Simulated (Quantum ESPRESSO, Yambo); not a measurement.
# PbSe (Clausthalite): G0W0 in Yambo against the bands, part 2 of 2

Aim: move the bands of a G0W0 run on PbSe (Clausthalite) over a wide range.

Yambo 5.3.0; PBE and many-body steps on it, plane waves. Known limits of the many-body steps: not at the basis limit; model gap, bands may invert with spin-orbit coupling; no spin-orbit coupling; coarse k mesh.

So far. Step 4 (83 bands): Against the run before, the gap moves by +0.125 eV.

**5. 134 bands**

Level of this step: G0W0 on PBE, plane waves, norm-conserving pseudopotentials (Yambo).

Contents of gw4.in:

```
HF_and_locXC
gw0
dyson
ppa
em1d
rim_cut
RandQpts= 1000000
RandGvec= 1 RL
EXXRLvcs= 104 Ry
VXCRLvcs= 416 Ry
Chimod= "HARTREE"
% BndsRnXp
 1 | 134 |
%
NGsBlkXp= 11 Ry
% LongDrXp
 1 | 1 | 1 |
%
% GbndRnge
 1 | 134 |
%
DysSolver= "n"
ExtendOut
PPAPntXp= 27.21138 eV
% QPkrange
 3 | 3 | 22 | 25 |
 1 | 1 | 22 | 25 |
%
```

Started as:

```
OMP_NUM_THREADS=1 mpirun -n 8 yambo -F gw4.in -J gw4 -C gw4 > gw4.log
```

What it wrote:

```text
 Yambo, version 5.3.0

 [02] CORE Variables Setup
 =========================

  [... cell, symmetries and grids as in the set-up ...]

  [02.05] Energies & Occupations
  ==============================

  [X] === General ===
  [X] Electronic Temperature                        :  0.000000  0.000000 [eV K]
  [X] Bosonic    Temperature                        :  0.000000  0.000000 [eV K]
  [X] Finite Temperature mode                       : no
  [X] El. density                                   :  0.80221E+24 [cm-3]
[...]
QP @ state[ 1 ] b range                          :  22  25
   QP @ state[ 2 ] K range                          :  3  3
   QP @ state[ 2 ] b range                          :  22  25
   GF energies kind                                 : Perdew, Burke & Ernzerhof(X)+Perdew, Burke & Ernzerhof(C)
   GF WF`s kind                                     : Perdew, Burke & Ernzerhof(X)+Perdew, Burke & Ernzerhof(C)
   Xs energies kind                                 : Perdew, Burke & Ernzerhof(X)+Perdew, Burke & Ernzerhof(C)
   Xs WF`s kind                                     : Perdew, Burke & Ernzerhof(X)+Perdew, Burke & Ernzerhof(C)

 [11] Game Over & Game summary
```

Hardware: 8 MPI ranks of AMD EPYC 7R43, shared host.

Numbers from this step:

| Item | Value |
| --- | --- |
| G0W0 gap on the points computed | 0.3496 eV |
| starting gap on the mesh | 0.2975 eV |
| k of the valence top | 0, 0, -0.5 |
| k of the conduction bottom | 0, 0, -0.5 |
| least direct G0W0 gap on the computed points | 0.3496 eV |

Against the run before, the gap moves by +0.071 eV.

**6. 194 bands**

gw5.in, as its differences from gw4.in of step 5:

```diff
@@ -12,3 +12,3 @@
 % BndsRnXp
- 1 | 134 |
+ 1 | 194 |
 %
@@ -19,3 +19,3 @@
 % GbndRnge
- 1 | 134 |
+ 1 | 194 |
 %
```

Started as:

```
OMP_NUM_THREADS=1 mpirun -n 8 yambo -F gw5.in -J gw5 -C gw5 > gw5.log
```

What it wrote:

```text
 Yambo, version 5.3.0

 [02] CORE Variables Setup
 =========================

  [... cell, symmetries and grids as in the set-up ...]

  [02.05] Energies & Occupations
  ==============================

  [X] === General ===
  [X] Electronic Temperature                        :  0.000000  0.000000 [eV K]
  [X] Bosonic    Temperature                        :  0.000000  0.000000 [eV K]
  [X] Finite Temperature mode                       : no
  [X] El. density                                   :  0.80221E+24 [cm-3]
[...]
QP @ state[ 1 ] b range                          :  22  25
   QP @ state[ 2 ] K range                          :  3  3
   QP @ state[ 2 ] b range                          :  22  25
   GF energies kind                                 : Perdew, Burke & Ernzerhof(X)+Perdew, Burke & Ernzerhof(C)
   GF WF`s kind                                     : Perdew, Burke & Ernzerhof(X)+Perdew, Burke & Ernzerhof(C)
   Xs energies kind                                 : Perdew, Burke & Ernzerhof(X)+Perdew, Burke & Ernzerhof(C)
   Xs WF`s kind                                     : Perdew, Burke & Ernzerhof(X)+Perdew, Burke & Ernzerhof(C)

 [11] Game Over & Game summary
```

Numbers from this step:

| Item | Value |
| --- | --- |
| G0W0 gap on the points computed | 0.3845 eV |
| starting gap on the mesh | 0.2975 eV |
| k of the valence top | 0, 0, -0.5 |
| k of the conduction bottom | 0, 0, -0.5 |
| least direct G0W0 gap on the computed points | 0.3845 eV |

Against the run before, the gap moves by +0.035 eV.

**7. 262 bands**

gw6.in, as its differences from gw5.in of step 6:

```diff
@@ -12,3 +12,3 @@
 % BndsRnXp
- 1 | 194 |
+ 1 | 262 |
 %
@@ -19,3 +19,3 @@
 % GbndRnge
- 1 | 194 |
+ 1 | 262 |
 %
```

Started as:

```
OMP_NUM_THREADS=1 mpirun -n 8 yambo -F gw6.in -J gw6 -C gw6 > gw6.log
```

What it wrote:

```text
 Yambo, version 5.3.0

 [02] CORE Variables Setup
 =========================

  [... cell, symmetries and grids as in the set-up ...]

  [02.05] Energies & Occupations
  ==============================

  [X] === General ===
  [X] Electronic Temperature                        :  0.000000  0.000000 [eV K]
  [X] Bosonic    Temperature                        :  0.000000  0.000000 [eV K]
  [X] Finite Temperature mode                       : no
  [X] El. density                                   :  0.80221E+24 [cm-3]
[...]
QP @ state[ 1 ] b range                          :  22  25
   QP @ state[ 2 ] K range                          :  3  3
   QP @ state[ 2 ] b range                          :  22  25
   GF energies kind                                 : Perdew, Burke & Ernzerhof(X)+Perdew, Burke & Ernzerhof(C)
   GF WF`s kind                                     : Perdew, Burke & Ernzerhof(X)+Perdew, Burke & Ernzerhof(C)
   Xs energies kind                                 : Perdew, Burke & Ernzerhof(X)+Perdew, Burke & Ernzerhof(C)
   Xs WF`s kind                                     : Perdew, Burke & Ernzerhof(X)+Perdew, Burke & Ernzerhof(C)

 [11] Game Over & Game summary
```

Numbers from this step:

| Item | Value |
| --- | --- |
| G0W0 gap on the points computed | 0.4086 eV |
| starting gap on the mesh | 0.2975 eV |
| k of the valence top | 0, 0, -0.5 |
| k of the conduction bottom | 0, 0, -0.5 |
| least direct G0W0 gap on the computed points | 0.4086 eV |

Against the run before, the gap moves by +0.024 eV.

**8. The runs together**

```
      run   mesh  bands  screening cutoff (eV)  DFT gap (eV)  gap on the mesh (eV)  direct (eV)
 36 bands  4×4×4     36                  149.7         0.298                 0.108        0.108
 52 bands  4×4×4     52                  149.7         0.298                 0.154        0.154
 83 bands  4×4×4     83                  149.7         0.298                 0.279        0.279
134 bands  4×4×4    134                  149.7         0.298                 0.350        0.350
194 bands  4×4×4    194                  149.7         0.298                 0.384        0.384
262 bands  4×4×4    262                  149.7         0.298                 0.409        0.409
```

**9. Outcome**

```json
{
 "36 bands": "0.108 eV",
 "52 bands": "0.154 eV",
 "83 bands": "0.279 eV",
 "134 bands": "0.350 eV",
 "194 bands": "0.384 eV",
 "262 bands": "0.409 eV",
 "known limits": "not at the basis limit; model gap, bands may invert with spin-orbit coupling; no spin-orbit coupling; coarse k mesh"
}
```

The setting moved: bands. From 36 bands to 262 bands the gap moves by +0.30 eV. The last step still moves it by +0.024 eV. Bands and screening cutoff are coupled, so a series along one setting does not show full convergence. Bands and cutoff are finite, so the gap is not at the basis limit. The miss can reach some tenths of an eV and take either sign; the mesh is an error of its own. In the G0W0 runs levels were corrected at 2 k points alone, so a gap called «on the mesh» is the least over those, and an edge elsewhere would be missed. The 4×4×4 mesh is coarse for this cell, which bears on the long-range parts of exchange and screening. Where an edge is built on 6p states of lead, bismuth or thallium, scalar-relativistic gaps usually stand too wide, by a few tenths to over one eV. With atoms this heavy and so narrow a gap, spin-orbit coupling can invert the bands. These scalar-relativistic gaps are then model values, not to be set against experiment, and a spin-orbit change taken from DFT can't simply be added.

[Paths, hosts, dates, memory and timing lines, banners, echoed tables and standing remarks are left out of the program output.]

[Logs are printed without paths, hosts, clocks, repeated set-up lines and the standing remarks that a program may print on its own settings, such as how far it seeks lower states.]

[Runs of the session that timed out or met a known fault of the program may be left out.]

[Hosts, paths, dates, database ids (printed as entryN), source tags and the programs' standing remarks are cut or masked in the printed files.]

[This study's Quantum ESPRESSO runs used version 7.5.]
